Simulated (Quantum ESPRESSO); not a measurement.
# GaN (F-43m): converging a phonon run

Wanted: convergence of the phonon frequencies of GaN (F-43m).

Main program and level: Quantum ESPRESSO 7.5; DFT LDA, scalar-relativistic, plane waves, PseudoDojo norm-conserving pseudopotentials.

## (1) The starting structure

It takes space group F-43m (No. 216, cubic). The conventional cell has a = 4.507 Å, b = 4.507 Å, c = 4.507 Å, α = 90.00°, β = 90.00°, γ = 90.00°. Ga has 4 N at 1.95 Å nearest. Nearest to N lie 4 Ga at 1.95 Å. Farther neighbours and most contacts between anions are not listed.

Coordinates:

```
Ga N
1.0
    -2.25350    0.00000    2.25350
     0.00000    2.25350    2.25350
    -2.25350    2.25350    0.00000
Ga N
1 1
Direct
  0.00000 0.00000 0.00000
  0.75000 0.75000 0.75000
```

## (2) A first look

Before anything dear is run, a loose run with smearing shows whether this is a metal and how far the cell is from rest.

probe.in

```
 &control
    calculation='scf',
    prefix='x',
    outdir='./tmp',
    pseudo_dir='./pseudo',
    tprnfor=.true.,
    tstress=.true.,
    verbosity='high',
 /
 &system
    ibrav=2,
    celldm(1)=8.51699795,
    nat=2,
    ntyp=2,
    ecutwfc=92.0,
    occupations='smearing',
    smearing='gaussian',
    degauss=0.01,
 /
 &electrons
    conv_thr=1.0d-07,
    mixing_beta=0.7,
    electron_maxstep=100,
 /
ATOMIC_SPECIES
 Ga     69.7230  Ga.upf
 N      14.0070  N.upf
ATOMIC_POSITIONS crystal
 Ga     0.000000000   0.000000000   0.000000000
 N      0.750000000   0.750000000   0.750000000
K_POINTS automatic
 8 8 8 0 0 0
```

The run is started by

```bash
> OMP_NUM_THREADS=1 mpirun -n 4 pw.x -nk 4 -in probe.in > probe.out
```

The log of the run:

```text
[banners, grids, parts of the stress and lines that vanish by symmetry left out]
Program PWSCF v.7.5
     bravais-lattice index     =            2
     lattice parameter (alat)  =       8.5170  a.u.
[...]
kinetic-energy cutoff     =      92.0000  Ry
     charge density cutoff     =     368.0000  Ry
     scf convergence threshold =      1.0E-07
[...]
Exchange-correlation= SLA  PW   NOGX NOGC
                           (   1   4   0   0   0   0   0)
[...]
24 Sym. Ops. (no inversion) found
[...]
(     0          1          0      )
                  (     0          0          1      )
[...]
(  0.0000000  1.0000000  0.0000000 )
                  (  0.0000000  0.0000000  1.0000000 )
[...]
(     1          0         -1      )
                  (     0          0         -1      )
[...]
(  0.0000000  1.0000000  0.0000000 )
[...]
(    -1          0          1      )
                  (    -1          0          0      )
[...]
(  0.0000000  0.0000000  1.0000000 )
                  (  0.0000000 -1.0000000  0.0000000 )
[...]
number of k points=    29  Gaussian smearing, width (Ry)=  0.0100
[...]
End of self-consistent calculation
[...]
the Fermi energy is    11.2209 ev
!    total energy              =    -173.54814849 Ry
[...]
convergence has been achieved in   7 iterations
[...]
atom    1 type  1   force =     0.00000000    0.00000000   -0.00000000
     atom    2 type  2   force =     0.00000000    0.00000000    0.00000000
[...]
Total force =     0.000000     Total SCF correction =     0.000000
[...]
total   stress  (Ry/bohr**3)                   (kbar)     P=      -69.49
[...]
XML data file, charge density, pseudopotentials, collected wavefunctions

   JOB DONE.
```

Elapsed: 4.1 s, on 4 MPI ranks of Arm Neoverse V1, shared host; 16 s of CPU time.

Numbers from this step:

```yaml
volume_per_atom: 11.44 Å³
pressure: -6.949 GPa
gap_on_the_k_mesh: 1.769 eV
```

A gap of 1.8 eV opens on this mesh, so the crystal is taken as an insulator; the start stands at -6.9 GPa.

## (3) Relaxing the cell and atoms

The relaxation runs at a cutoff a fifth above that of the response, since stress converges more slowly with the basis than frequencies do. Forces and stress are brought to rest with tight thresholds.

relax.in

```
 &control
    calculation='vc-relax',
    prefix='x',
    outdir='./tmp',
    pseudo_dir='./pseudo',
    tprnfor=.true.,
    tstress=.true.,
    forc_conv_thr=2.0d-05,
    etot_conv_thr=1.0d-07,
    nstep=40,
 /
 &system
    ibrav=2,
    celldm(1)=8.51699795,
    nat=2,
    ntyp=2,
    ecutwfc=110,
    occupations='fixed',
    nbnd=11,
 /
 &electrons
    conv_thr=1.0d-11,
    mixing_beta=0.7,
    electron_maxstep=100,
 /
 &ions
 /
 &cell
    press_conv_thr=0.2,
 /
ATOMIC_SPECIES
 Ga     69.7230  Ga.upf
 N      14.0070  N.upf
ATOMIC_POSITIONS crystal
 Ga     0.000000000   0.000000000   0.000000000
 N      0.750000000   0.750000000   0.750000000
K_POINTS automatic
 10 10 10 0 0 0
```

The run is started by

```bash
> OMP_NUM_THREADS=1 mpirun -n 4 pw.x -nk 4 -in relax.in > relax.out
```

The log of the run:

```text
[banners, grids, parts of the stress and lines that vanish by symmetry left out]
[banner, memory and clock lines left out]
Program PWSCF v.7.5

[...]
kinetic-energy cutoff     =     110.0000  Ry
     charge density cutoff     =     440.0000  Ry
     scf convergence threshold =      1.0E-11
[...]
energy convergence thresh.=      1.0E-07
     force convergence thresh. =      2.0E-05
     press convergence thresh. =      2.0E-01
     Exchange-correlation= SLA  PW   NOGX NOGC
                           (   1   4   0   0   0   0   0)
[...]
24 Sym. Ops. (no inversion) found
[...]
number of k points=    47
[...]
End of self-consistent calculation
[...]
highest occupied, lowest unoccupied level (ev):    10.2215   11.9913
!    total energy              =    -173.54822490 Ry
[...]
convergence has been achieved in  14 iterations
[...]
atom    1 type  1   force =    -0.00000000   -0.00000000    0.00000000
     atom    2 type  2   force =     0.00000000    0.00000000   -0.00000000
     Total force =     0.000000     Total SCF correction =     0.000000
[...]
total   stress  (Ry/bohr**3)                   (kbar)     P=      -67.92
[...]
number of bfgs steps    =   0
[...]
CELL_PARAMETERS (alat=  8.51699795)
[...]
ATOMIC_POSITIONS (crystal)
Ga               0.0000000000       -0.0000000000       -0.0000000000
N                0.7500000000        0.7500000000        0.7500000000
[...]
New effective cutoffs (rho, wfc):  450.07  112.58
[...]
End of self-consistent calculation
[...]
highest occupied, lowest unoccupied level (ev):    10.7929   12.7936
!    total energy              =    -173.54953547 Ry
[...]
convergence has been achieved in   8 iterations
[...]
atom    1 type  1   force =     0.00000000   -0.00000000   -0.00000000
     atom    2 type  2   force =    -0.00000000   -0.00000000    0.00000000
     Total force =     0.000000     Total SCF correction =     0.000000
[...]
total   stress  (Ry/bohr**3)                   (kbar)     P=       -2.93
[...]
number of bfgs steps    =   1
[...]
CELL_PARAMETERS (alat=  8.51699795)
[...]
ATOMIC_POSITIONS (crystal)
Ga               0.0000000000       -0.0000000000       -0.0000000000
N                0.7500000000        0.7500000000        0.7500000000
[...]
New effective cutoffs (rho, wfc):  450.54  112.70
[...]
End of self-consistent calculation
[...]
highest occupied, lowest unoccupied level (ev):    10.8187   12.8296
!    total energy              =    -173.54953761 Ry
[...]
convergence has been achieved in   8 iterations
[...]
atom    1 type  1   force =    -0.00000000   -0.00000000    0.00000000
     atom    2 type  2   force =    -0.00000000   -0.00000000    0.00000000
     Total force =     0.000000     Total SCF correction =     0.000000
[...]
total   stress  (Ry/bohr**3)                   (kbar)     P=        0.19
[...]
number of bfgs steps    =   2
[...]
small trust_radius: resetting bfgs history
[...]
CELL_PARAMETERS (alat=  8.51699795)
[...]
ATOMIC_POSITIONS (crystal)
Ga               0.0000000000       -0.0000000000       -0.0000000000
N                0.7500000000        0.7500000000        0.7500000000
[...]
New effective cutoffs (rho, wfc):  450.51  112.69
[...]
End of self-consistent calculation
[...]
highest occupied, lowest unoccupied level (ev):    10.8171   12.8274
!    total energy              =    -173.54953762 Ry
[...]
convergence has been achieved in   6 iterations
[...]
atom    1 type  1   force =    -0.00000000    0.00000000    0.00000000
     atom    2 type  2   force =     0.00000000    0.00000000    0.00000000
     Total force =     0.000000     Total SCF correction =     0.000000
[...]
total   stress  (Ry/bohr**3)                   (kbar)     P=       -0.01
[...]
bfgs converged in   4 scf cycles and   3 bfgs steps
[...]
End of BFGS Geometry Optimization
     Final enthalpy           =    -173.5495376207 Ry
     File ./tmp/x.bfgs deleted, as requested
[...]
CELL_PARAMETERS (alat=  8.51699795)
[...]
ATOMIC_POSITIONS (crystal)
Ga               0.0000000000       -0.0000000000       -0.0000000000
N                0.7500000000        0.7500000000        0.7500000000
[...]
Final scf calculation at the relaxed structure.
[...]
kinetic-energy cutoff     =     110.0000  Ry
     charge density cutoff     =     440.0000  Ry
     scf convergence threshold =      1.0E-13
[...]
press convergence thresh. =      2.0E-01
     Exchange-correlation= SLA  PW   NOGX NOGC
                           (   1   4   0   0   0   0   0)
[...]
24 Sym. Ops. (no inversion) found
[...]
number of k points=    47
[...]
End of self-consistent calculation
[...]
highest occupied, lowest unoccupied level (ev):    10.8171   12.8274
!    total energy              =    -173.54952714 Ry
[...]
convergence has been achieved in  16 iterations
[...]
atom    1 type  1   force =     0.00000000    0.00000000    0.00000000
     atom    2 type  2   force =    -0.00000000    0.00000000   -0.00000000
     Total force =     0.000000     Total SCF correction =     0.000000
[...]
total   stress  (Ry/bohr**3)                   (kbar)     P=        0.04
[...]
XML data file, charge density, pseudopotentials, collected wavefunctions
```

Elapsed: 44 s, on 4 MPI ranks.

The steps of the relaxation:

| step | energy less that of the first step (eV) | largest force (eV/Å) | pressure (GPa) | volume (Å³) |
| --- | --- | --- | --- | --- |
| 1 | 0.0000 | 0.0000 | -6.79 | 22.89 |
| 2 | -0.0178 | 0.0000 | -0.29 | 22.10 |
| 3 | -0.0179 | 0.0000 | 0.02 | 22.07 |
| 4 | -0.0179 | 0.0000 | 0.00 | 22.07 |
| 5 | -0.0177 | 0.0000 | 0.00 | 22.07 |

| conventional cell, symmetrised | before | after | change |
| --- | --- | --- | --- |
| a (Å) | 4.507 | 4.453 | -1.2 % |
| b (Å) | 4.507 | 4.453 | -1.2 % |
| c (Å) | 4.507 | 4.453 | -1.2 % |
| volume (Å³/atom) | 11.44 | 11.04 | -3.6 % |

Final coordinates:

```
Ga N
1.0
    -2.22641    0.00000    2.22641
     0.00000    2.22641    2.22641
    -2.22641    2.22641    0.00000
Ga N
1 1
Cartesian
  0.0000 0.0000 0.0000
  -3.3396 3.3396 3.3396
```

The last row of the table of steps is pw.x's closing run on a basis chosen anew for the final cell, so its energy can jump.

This step gave:

```yaml
volume_per_atom: 11.04 Å³
pressure: 0.004 GPa
gap_on_the_k_mesh: 2.010 eV
```

The volume changes by -3.6 % from the cell with which this run began.

## (4) Ground state

Perturbation theory inherits every error of the wavefunctions, so the threshold is set near the limit of the arithmetic. With a gap, occupations are fixed, which also allows the response to an electric field.

scf.in

```
 &control
    calculation='scf',
    prefix='x',
    outdir='./tmp',
    pseudo_dir='./pseudo',
    tprnfor=.true.,
    tstress=.true.,
 /
 &system
    ibrav=2,
    celldm(1)=8.41462023,
    nat=2,
    ntyp=2,
    ecutwfc=92.0,
    occupations='fixed',
    nbnd=11,
 /
 &electrons
    conv_thr=1.0d-12,
    mixing_beta=0.7,
    electron_maxstep=100,
 /
ATOMIC_SPECIES
 Ga     69.7230  Ga.upf
 N      14.0070  N.upf
ATOMIC_POSITIONS crystal
 Ga     0.000000000   0.000000000   0.000000000
 N      0.750000000   0.750000000   0.750000000
K_POINTS automatic
 12 12 12 0 0 0
```

The run is started by

```bash
> OMP_NUM_THREADS=1 mpirun -n 4 pw.x -nk 4 -in scf.in > scf.out
```

The log of the run:

```text
[banners, grids, parts of the stress and lines that vanish by symmetry left out]
[banner, memory and clock lines left out]
Program PWSCF v.7.5

[...]
kinetic-energy cutoff     =      92.0000  Ry
     charge density cutoff     =     368.0000  Ry
     scf convergence threshold =      1.0E-12
[...]
Exchange-correlation= SLA  PW   NOGX NOGC
                           (   1   4   0   0   0   0   0)
[...]
24 Sym. Ops. (no inversion) found
[...]
number of k points=    72
[...]
End of self-consistent calculation
[...]
highest occupied, lowest unoccupied level (ev):    10.8171   12.8274
!    total energy              =    -173.54948303 Ry
[...]
convergence has been achieved in  19 iterations
[...]
atom    1 type  1   force =     0.00000000    0.00000000   -0.00000000
     atom    2 type  2   force =    -0.00000000   -0.00000000    0.00000000
     Total force =     0.000000     Total SCF correction =     0.000000
[...]
total   stress  (Ry/bohr**3)                   (kbar)     P=        0.31
[...]
XML data file, charge density, pseudopotentials, collected wavefunctions
```

Run time: 15 s. Hardware: 4 MPI ranks.

This step gave:

```yaml
pressure: 0.031 GPa
```

The cell stands at 0.031 GPa, close enough for phonons.

(Continued in part 2 of 4.)

[Host names and launcher messages were left out of these logs when they were recorded.]

[Logs are printed without paths, hosts, clocks, repeated set-up lines and the standing remarks that a program may print on its own settings, such as how far it seeks lower states.]

[Hosts, paths, dates, database ids (printed as entryN), source tags and the programs' standing remarks are cut or masked in the printed files.]
